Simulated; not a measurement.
# Ca2FeMoO6: which magnetic order is lowest, part 3 of 3

Wanted: the moments of Ca2FeMoO6 and the energy of each order that was tried.

Plane-wave spin-polarised DFT; first run at PBEsol with U = 4.5 eV on Fe d and U = 2 eV on Mo d; each input names its own settings.

So far, largest site moment (μB): step 2 (start 1: ferro ++++) 3.41; step 3 (start 2: antiferro +−+−) 3.38; step 4 (run 3 (antiferro q=(1/2,0,1/2) +−+−+−−+)) 3.38; step 5 (start 4: antiferro q=(0,0,1/2) +−+−+−+−) 3.39.

**6. Start 5: antiferro q=(1/2,1/2,1/2) +−+−−++−**

Level of this step: PBEsol with U = 4.5 eV on Fe d and U = 2 eV on Mo d; plane-wave spin-polarised DFT, collinear, default PAW files, self-consistent single point.

The density is converged from the given moments; the state reached depends on that start.

To compare like with like, the orbital state of the lowest run so far is carried over.

This order needs a doubled cell of 40 atoms.

This run holds the same structure in another cell (a 5.415 → 10.830 Å, b 5.522 → 7.734 Å, c 18.833 → 7.707 Å, β 125.1 → 90.0°, γ 90.0 → 45.6°).

File input.yaml:

```yaml
crystal:
  lattice:
    - [10.83, 0.0, 0.0]
    - [5.415, 5.5224, 0.0]
    - [0.0041696717, 0.0, 7.706598872]
  atoms:
    - { symbol: Ca, position: [0.4729, 0.5454, 0.751] }
    - { symbol: Ca, position: [0.9729, 0.5454, 0.751] }
    - { symbol: Ca, position: [0.9817, 0.0454, 0.749] }
    - { symbol: Ca, position: [0.4817, 0.0454, 0.749] }
    - { symbol: Ca, position: [0.0271, 0.4546, 0.249] }
    - { symbol: Ca, position: [0.5271, 0.4546, 0.249] }
    - { symbol: Ca, position: [0.5183, 0.9546, 0.251] }
    - { symbol: Ca, position: [0.0183, 0.9546, 0.251] }
    - { symbol: Fe, position: [0.75, 0.5, 0.0], spin: 4.0 }
    - { symbol: Fe, position: [0.25, 0.5, 0.0], spin: -4.0 }
    - { symbol: Fe, position: [0.75, 0.0, 0.5], spin: 4.0 }
    - { symbol: Fe, position: [0.25, 0.0, 0.5], spin: -4.0 }
    - { symbol: Mo, position: [0.75, 0.5, 0.5], spin: -2.0 }
    - { symbol: Mo, position: [0.25, 0.5, 0.5], spin: 2.0 }
    - { symbol: Mo, position: [0.25, 0.0, 0.0], spin: 2.0 }
    - { symbol: Mo, position: [0.75, 0.0, 0.0], spin: -2.0 }
    - { symbol: O, position: [0.7045, 0.788, 0.541] }
    - { symbol: O, position: [0.2045, 0.788, 0.541] }
    - { symbol: O, position: [0.5075, 0.288, 0.959] }
    - { symbol: O, position: [0.0075, 0.288, 0.959] }
    - { symbol: O, position: [0.7955, 0.212, 0.459] }
    - { symbol: O, position: [0.2955, 0.212, 0.459] }
    - { symbol: O, position: [0.9925, 0.712, 0.041] }
    - { symbol: O, position: [0.4925, 0.712, 0.041] }
    - { symbol: O, position: [0.5045, 0.701, 0.458] }
    - { symbol: O, position: [0.0045, 0.701, 0.458] }
    - { symbol: O, position: [0.2945, 0.201, 0.042] }
    - { symbol: O, position: [0.7945, 0.201, 0.042] }
    - { symbol: O, position: [0.9955, 0.299, 0.542] }
    - { symbol: O, position: [0.4955, 0.299, 0.542] }
    - { symbol: O, position: [0.2055, 0.799, 0.958] }
    - { symbol: O, position: [0.7055, 0.799, 0.958] }
    - { symbol: O, position: [0.30115, 0.9777, 0.7535] }
    - { symbol: O, position: [0.80115, 0.9777, 0.7535] }
    - { symbol: O, position: [0.72115, 0.4777, 0.7465] }
    - { symbol: O, position: [0.22115, 0.4777, 0.7465] }
    - { symbol: O, position: [0.19885, 0.0223, 0.2465] }
    - { symbol: O, position: [0.69885, 0.0223, 0.2465] }
    - { symbol: O, position: [0.77885, 0.5223, 0.2535] }
    - { symbol: O, position: [0.27885, 0.5223, 0.2535] }
magnetization:
  spin_polarized: true
kpoints:
  mp_grid: { grid: [4, 5, 4] }
hamiltonian:
  xc: pbesol
  hubbard:
    occupation_matrices:
      a4_more:
        matrix:
          - [0.9739, 0.0036, 0.0023, 0.0007, -0.0019]
          - [0.0036, 0.9931, 0.0016, 0.0015, 0.0013]
          - [0.0023, 0.0016, 0.9915, -0.0029, -0.0017]
          - [0.0007, 0.0015, -0.0029, 0.992, 0.0035]
          - [-0.0019, 0.0013, -0.0017, 0.0035, 0.9752]
      a4_less:
        matrix:
          - [0.1559, 0.0276, -0.0807, -0.0789, -0.014]
          - [0.0276, 0.2116, -0.2116, -0.2273, -0.0206]
          - [-0.0807, -0.2116, 0.3644, 0.3178, 0.0547]
          - [-0.0789, -0.2273, 0.3178, 0.3977, 0.0113]
          - [-0.014, -0.0206, 0.0547, 0.0113, 0.1319]
      a5_more:
        matrix:
          - [0.9739, 0.0036, -0.0023, 0.0007, 0.0019]
          - [0.0036, 0.9931, -0.0016, 0.0015, -0.0013]
          - [-0.0023, -0.0016, 0.9915, 0.0029, -0.0017]
          - [0.0007, 0.0015, 0.0029, 0.992, -0.0035]
          - [0.0019, -0.0013, -0.0017, -0.0035, 0.9752]
      a5_less:
        matrix:
          - [0.1559, 0.0276, 0.0807, -0.0789, 0.014]
          - [0.0276, 0.2116, 0.2116, -0.2273, 0.0206]
          - [0.0807, 0.2116, 0.3644, -0.3178, 0.0547]
          - [-0.0789, -0.2273, -0.3178, 0.3977, -0.0113]
          - [0.014, 0.0206, 0.0547, -0.0113, 0.1319]
      a6_more:
        matrix:
          - [0.4124, -0.005, 0.0055, 0.0033, 0.0019]
          - [-0.005, 0.4086, -0.0114, -0.0057, -0.0045]
          - [0.0055, -0.0114, 0.4232, -0.0167, -0.0063]
          - [0.0033, -0.0057, -0.0167, 0.4127, -0.0076]
          - [0.0019, -0.0045, -0.0063, -0.0076, 0.4105]
      a6_less:
        matrix:
          - [0.4124, 0.0122, 0.0014, 0.0066, 0.0013]
          - [0.0122, 0.4137, 0.0121, -0.0027, 0.0029]
          - [0.0014, 0.0121, 0.4015, -0.009, -0.0101]
          - [0.0066, -0.0027, -0.009, 0.4122, -0.0056]
          - [0.0013, 0.0029, -0.0101, -0.0056, 0.4094]
      a7_more:
        matrix:
          - [0.4124, -0.005, -0.0055, 0.0033, -0.0019]
          - [-0.005, 0.4086, 0.0114, -0.0057, 0.0045]
          - [-0.0055, 0.0114, 0.4232, 0.0167, -0.0063]
          - [0.0033, -0.0057, 0.0167, 0.4127, 0.0076]
          - [-0.0019, 0.0045, -0.0063, 0.0076, 0.4105]
      a7_less:
        matrix:
          - [0.4124, 0.0122, -0.0014, 0.0066, -0.0013]
          - [0.0122, 0.4137, -0.0121, -0.0027, -0.0029]
          - [-0.0014, -0.0121, 0.4015, 0.009, -0.0101]
          - [0.0066, -0.0027, 0.009, 0.4122, 0.0056]
          - [-0.0013, -0.0029, -0.0101, 0.0056, 0.4094]
    sites:
      - { site: 8, l: d, u_eff: 4.5, starting_ns: [{ spin: up, occupation_matrix: a4_more }, { spin: down, occupation_matrix: a4_less }] }
      - { site: 9, l: d, u_eff: 4.5, starting_ns: [{ spin: up, occupation_matrix: a4_less }, { spin: down, occupation_matrix: a4_more }] }
      - { site: 10, l: d, u_eff: 4.5, starting_ns: [{ spin: up, occupation_matrix: a5_more }, { spin: down, occupation_matrix: a5_less }] }
      - { site: 11, l: d, u_eff: 4.5, starting_ns: [{ spin: up, occupation_matrix: a5_less }, { spin: down, occupation_matrix: a5_more }] }
      - { site: 12, l: d, u_eff: 2.0, starting_ns: [{ spin: up, occupation_matrix: a6_less }, { spin: down, occupation_matrix: a6_more }] }
      - { site: 13, l: d, u_eff: 2.0, starting_ns: [{ spin: up, occupation_matrix: a6_more }, { spin: down, occupation_matrix: a6_less }] }
      - { site: 14, l: d, u_eff: 2.0, starting_ns: [{ spin: up, occupation_matrix: a7_more }, { spin: down, occupation_matrix: a7_less }] }
      - { site: 15, l: d, u_eff: 2.0, starting_ns: [{ spin: up, occupation_matrix: a7_less }, { spin: down, occupation_matrix: a7_more }] }
scf:
  occupations: { method: fermi_dirac, width: 0.1 }
  lower_state_search: "off"
checkpoint:
  write: ground.run
  compress: false
  write_wavefunctions: false
  write_every: 100000
```

Run with:

```bash
> dft run input.yaml --threads 32 --pin off --max-ram 92160MiB --backend cuda --events-out ev --progress --plain --runs-dir out --max-vram 78GiB
```

Numbers of over 12 decimals in the logs are rounded to 6 here.

Log:

```text
[...]
Crystal: 40 atoms, lattice volume = 460.913 Å³
Basis set: ecut = 420 eV, 8973 PW (Γ)
Bands: 224, of which v1, the nominal top of the filled ones, is band 172 counted from 1 (171 counted from 0)
Symmetry: 2 space group operations
[...]
k-points: 42 of 80
[...]
Free energy (F): -65211.888319 eV
[...]
Internal energy: -65211.856704 eV  (E = F + TS)
E sigma→0 (E₀):  -65211.872512 eV
Entropy (-TS):   -0.031615 eV (-0.790 meV/atom)
Fermi energy:    11.305059 eV
[...]
--- Specified on-site occupations, and those of the state reported ---
  electrons in the specified blocks: 41.2152 specified, 41.2056 found
[...]
and 8 further, of a largest change up to 0.0291
Occupation matrices written to <dir>
[key lines of the parts left out:]
SCF converged after 47 iterations
Magnetization: -0.0000 μB (172.0000 up, 172.0000 down)
```

Wall time 17 s (1 × NVIDIA GB200 with 32 threads of Arm Neoverse V2, shared host); peak memory 2.4 GiB; 5 min of CPU time.

The run ends antiferromagnetic, with moments up to 3.39 μB; some typed moments fell under 0.15 μB, 0.288 meV an atom above the first run in free energy.

**7. Order 6, typed as ferro ++++**

An open shell under U can end in several orbital states, so this order is run again from the occupation matrices of the lowest run so far.

File input.yaml:

```yaml
crystal:
  lattice:
    - [5.415, 0.0, 0.0]
    - [0.0, 5.5224, 0.0]
    - [-5.4108303283, 0.0, 7.706598872]
  atoms:
    - { symbol: Ca, position: [0.2422, 0.5454, 0.751] }
    - { symbol: Ca, position: [0.7578, 0.0454, 0.749] }
    - { symbol: Ca, position: [0.7578, 0.4546, 0.249] }
    - { symbol: Ca, position: [0.2422, 0.9546, 0.251] }
    - { symbol: Fe, position: [0.0, 0.5, 0.0], spin: 4.0 }
    - { symbol: Fe, position: [0.0, 0.0, 0.5], spin: 4.0 }
    - { symbol: Mo, position: [0.5, 0.5, 0.5], spin: 2.0 }
    - { symbol: Mo, position: [0.5, 0.0, 0.0], spin: 2.0 }
    - { symbol: O, position: [0.738, 0.788, 0.541] }
    - { symbol: O, position: [0.262, 0.288, 0.959] }
    - { symbol: O, position: [0.262, 0.212, 0.459] }
    - { symbol: O, position: [0.738, 0.712, 0.041] }
    - { symbol: O, position: [0.168, 0.701, 0.458] }
    - { symbol: O, position: [0.832, 0.201, 0.042] }
    - { symbol: O, position: [0.832, 0.299, 0.542] }
    - { symbol: O, position: [0.168, 0.799, 0.958] }
    - { symbol: O, position: [0.3335, 0.9777, 0.7535] }
    - { symbol: O, position: [0.6665, 0.4777, 0.7465] }
    - { symbol: O, position: [0.6665, 0.0223, 0.2465] }
    - { symbol: O, position: [0.3335, 0.5223, 0.2535] }
magnetization:
  spin_polarized: true
kpoints:
  mp_grid: { grid: [6, 6, 4] }
hamiltonian:
  xc: pbesol
  hubbard:
    occupation_matrices:
      a4_more:
        matrix:
          - [0.9739, 0.0036, 0.0023, 0.0007, -0.0019]
          - [0.0036, 0.9931, 0.0016, 0.0015, 0.0013]
          - [0.0023, 0.0016, 0.9915, -0.0029, -0.0017]
          - [0.0007, 0.0015, -0.0029, 0.992, 0.0035]
          - [-0.0019, 0.0013, -0.0017, 0.0035, 0.9752]
      a4_less:
        matrix:
          - [0.1559, 0.0276, -0.0807, -0.0789, -0.014]
          - [0.0276, 0.2116, -0.2116, -0.2273, -0.0206]
          - [-0.0807, -0.2116, 0.3644, 0.3178, 0.0547]
          - [-0.0789, -0.2273, 0.3178, 0.3977, 0.0113]
          - [-0.014, -0.0206, 0.0547, 0.0113, 0.1319]
      a5_more:
        matrix:
          - [0.9739, 0.0036, -0.0023, 0.0007, 0.0019]
          - [0.0036, 0.9931, -0.0016, 0.0015, -0.0013]
          - [-0.0023, -0.0016, 0.9915, 0.0029, -0.0017]
          - [0.0007, 0.0015, 0.0029, 0.992, -0.0035]
          - [0.0019, -0.0013, -0.0017, -0.0035, 0.9752]
      a5_less:
        matrix:
          - [0.1559, 0.0276, 0.0807, -0.0789, 0.014]
          - [0.0276, 0.2116, 0.2116, -0.2273, 0.0206]
          - [0.0807, 0.2116, 0.3644, -0.3178, 0.0547]
          - [-0.0789, -0.2273, -0.3178, 0.3977, -0.0113]
          - [0.014, 0.0206, 0.0547, -0.0113, 0.1319]
      a6_more:
        matrix:
          - [0.4124, -0.005, 0.0055, 0.0033, 0.0019]
          - [-0.005, 0.4086, -0.0114, -0.0057, -0.0045]
          - [0.0055, -0.0114, 0.4232, -0.0167, -0.0063]
          - [0.0033, -0.0057, -0.0167, 0.4127, -0.0076]
          - [0.0019, -0.0045, -0.0063, -0.0076, 0.4105]
      a6_less:
        matrix:
          - [0.4124, 0.0122, 0.0014, 0.0066, 0.0013]
          - [0.0122, 0.4137, 0.0121, -0.0027, 0.0029]
          - [0.0014, 0.0121, 0.4015, -0.009, -0.0101]
          - [0.0066, -0.0027, -0.009, 0.4122, -0.0056]
          - [0.0013, 0.0029, -0.0101, -0.0056, 0.4094]
      a7_more:
        matrix:
          - [0.4124, -0.005, -0.0055, 0.0033, -0.0019]
          - [-0.005, 0.4086, 0.0114, -0.0057, 0.0045]
          - [-0.0055, 0.0114, 0.4232, 0.0167, -0.0063]
          - [0.0033, -0.0057, 0.0167, 0.4127, 0.0076]
          - [-0.0019, 0.0045, -0.0063, 0.0076, 0.4105]
      a7_less:
        matrix:
          - [0.4124, 0.0122, -0.0014, 0.0066, -0.0013]
          - [0.0122, 0.4137, -0.0121, -0.0027, -0.0029]
          - [-0.0014, -0.0121, 0.4015, 0.009, -0.0101]
          - [0.0066, -0.0027, 0.009, 0.4122, 0.0056]
          - [-0.0013, -0.0029, -0.0101, 0.0056, 0.4094]
    sites:
      - { site: 4, l: d, u_eff: 4.5, starting_ns: [{ spin: up, occupation_matrix: a4_more }, { spin: down, occupation_matrix: a4_less }] }
      - { site: 5, l: d, u_eff: 4.5, starting_ns: [{ spin: up, occupation_matrix: a5_more }, { spin: down, occupation_matrix: a5_less }] }
      - { site: 6, l: d, u_eff: 2.0, starting_ns: [{ spin: up, occupation_matrix: a6_more }, { spin: down, occupation_matrix: a6_less }] }
      - { site: 7, l: d, u_eff: 2.0, starting_ns: [{ spin: up, occupation_matrix: a7_more }, { spin: down, occupation_matrix: a7_less }] }
scf:
  occupations: { method: fermi_dirac, width: 0.1 }
  lower_state_search: "off"
checkpoint:
  write: ground.run
  compress: false
  write_wavefunctions: false
  write_every: 100000
```

Log:

```text
[...]
Crystal: 20 atoms, lattice volume = 230.457 Å³
Basis set: ecut = 420 eV, 4473 PW (Γ)
Bands: 112, of which v1, the nominal top of the filled ones, is band 86 counted from 1 (85 counted from 0)
Symmetry: 4 space group operations
[...]
k-points: 56 of 144
[...]
Free energy (F): -32605.949929 eV
[...]
Internal energy: -32605.931438 eV  (E = F + TS)
E sigma→0 (E₀):  -32605.940683 eV
Entropy (-TS):   -0.018491 eV (-0.925 meV/atom)
Fermi energy:    11.307793 eV
[...]
--- Specified on-site occupations, and those of the state reported ---
  electrons in the specified blocks: 20.6076 specified, 20.5878 found
[...]
Occupation matrices written to <dir>
[key lines of the parts left out:]
SCF converged after 37 iterations
Magnetization: 8.0037 μB (90.0019 up, 81.9981 down)
```

It took 9.7 s on 1 × NVIDIA GB200 with 32 threads; peak memory 1.3 GiB; 1.9 min of CPU time.

The run ends ferromagnetic, with moments up to 3.41 μB; some typed moments fell under 0.15 μB.

It ends on the same state as the earlier run of this order.

**8. Order 7, typed as antiferro +−+−**

An open shell under U can end in several orbital states, so this order is run again from the occupation matrices of the lowest run so far.

Changes to input.yaml since step 7:

```diff
@@ -11,5 +11,5 @@
     - { symbol: Fe, position: [0.0, 0.5, 0.0], spin: 4.0 }
-    - { symbol: Fe, position: [0.0, 0.0, 0.5], spin: 4.0 }
+    - { symbol: Fe, position: [0.0, 0.0, 0.5], spin: -4.0 }
     - { symbol: Mo, position: [0.5, 0.5, 0.5], spin: 2.0 }
-    - { symbol: Mo, position: [0.5, 0.0, 0.0], spin: 2.0 }
+    - { symbol: Mo, position: [0.5, 0.0, 0.0], spin: -2.0 }
     - { symbol: O, position: [0.738, 0.788, 0.541] }
@@ -92,5 +92,5 @@
       - { site: 4, l: d, u_eff: 4.5, starting_ns: [{ spin: up, occupation_matrix: a4_more }, { spin: down, occupation_matrix: a4_less }] }
-      - { site: 5, l: d, u_eff: 4.5, starting_ns: [{ spin: up, occupation_matrix: a5_more }, { spin: down, occupation_matrix: a5_less }] }
+      - { site: 5, l: d, u_eff: 4.5, starting_ns: [{ spin: up, occupation_matrix: a5_less }, { spin: down, occupation_matrix: a5_more }] }
       - { site: 6, l: d, u_eff: 2.0, starting_ns: [{ spin: up, occupation_matrix: a6_more }, { spin: down, occupation_matrix: a6_less }] }
-      - { site: 7, l: d, u_eff: 2.0, starting_ns: [{ spin: up, occupation_matrix: a7_more }, { spin: down, occupation_matrix: a7_less }] }
+      - { site: 7, l: d, u_eff: 2.0, starting_ns: [{ spin: up, occupation_matrix: a7_less }, { spin: down, occupation_matrix: a7_more }] }
 scf:
```

Log:

```text
[...]
Crystal: 20 atoms, lattice volume = 230.457 Å³
Basis set: ecut = 420 eV, 4473 PW (Γ)
Bands: 112, of which v1, the nominal top of the filled ones, is band 86 counted from 1 (85 counted from 0)
Symmetry: 2 space group operations
[...]
k-points: 76 of 144
[...]
Free energy (F): -32605.943371 eV
[...]
Internal energy: -32605.926306 eV  (E = F + TS)
E sigma→0 (E₀):  -32605.934838 eV
Entropy (-TS):   -0.017065 eV (-0.853 meV/atom)
Fermi energy:    11.320652 eV
[...]
--- Specified on-site occupations, and those of the state reported ---
  electrons in the specified blocks: 20.6076 specified, 20.6066 found
[...]
Occupation matrices written to <dir>
[key lines of the parts left out:]
SCF converged after 32 iterations
Magnetization: 0.0000 μB (86.0000 up, 86.0000 down)
```

Elapsed: 9.9 s, on 1 × NVIDIA GB200 with 32 threads; peak memory 1.5 GiB.

The run ends antiferromagnetic, with moments up to 3.38 μB; some typed moments fell under 0.15 μB, 0.328 meV an atom above the first run in free energy.

It ends on the same state as the earlier run of this order.

**9. Ranking**

Lowest of the starts tried; no proof of the ground state; magnetic atoms are those with over 0.25 μB in the lowest state with moments; «order kept» is no where a typed moment turned over or fell under 0.15 μB. Ranking, by row:

```
                       typed order        final state  order kept  energy over the lowest (meV an atom)  energy (meV a magnetic atom)  largest moment (μB)  net moment (μB a cell)  atoms
  antiferro q=(1/2,0,1/2) +-+-+--+  antiferromagnetic          no                                     0                             0                3.383                       0     40
    antiferro q=(0,0,1/2) +-+-+-+-  antiferromagnetic          no                                 0.579                         5.795                 3.39                       0     40
                        ferro ++++      ferromagnetic          no                                 0.929                         9.287                3.409                   8.004     20
antiferro q=(1/2,1/2,1/2) +-+--++-  antiferromagnetic          no                                 1.217                         12.17                3.395                       0     40
                    antiferro +-+-  antiferromagnetic          no                                 1.257                         12.57                 3.38                       0     20
```

**10. What came out**

```json
{"lowest state found": "antiferromagnetic (typed antiferro q=(1/2,0,1/2) +−+−+−−+)", "largest site moment in that state": "3.38 μB", "net moment a cell in that state": "0 μB", "next state": "antiferromagnetic, 5.79 meV a magnetic atom higher"}
```

Of the runs that finished, the antiferromagnetic state from the start «antiferro q=(1/2,0,1/2) +−+−+−−+» lies lowest, with moments up to 3.38 μB, 5.8 meV a magnetic atom below the next, another antiferromagnetic state. A coupling run on the lowest state with moments reads a negative rotation (-19 meV a cell at q = (0.00, 0.00, 0.40) of its cell, a point of a coarse mesh), so another order, collinear or not, may lie lower; for orders in the ranking the self-consistent energies outweigh this reading.

**Limits.** The k meshes of the cells are not all equivalent, which blurs small differences. Only the starts of this study were tried; further patterns, canted and longer-period orders are not in the ranking. The cell is a database entry; whether it is the phase that this substance takes at low temperature was not checked, so the results belong to this structure alone. The program's own search for lower states was off in the run that this rests on.

[Logs and program files are shortened in this print: banners, set-up blocks, solver, clock and traceback lines can be left out without a mark of their own.]

[Logs are printed without paths, hosts, clocks, repeated set-up lines and the standing remarks that a program may print on its own settings, such as how far it seeks lower states.]

[Hosts, paths, dates, database ids (printed as entryN), source tags and the programs' standing remarks are cut or masked in the printed files.]

[Where a cell is said to come from a database of computed structures, the database is the Materials Project.]
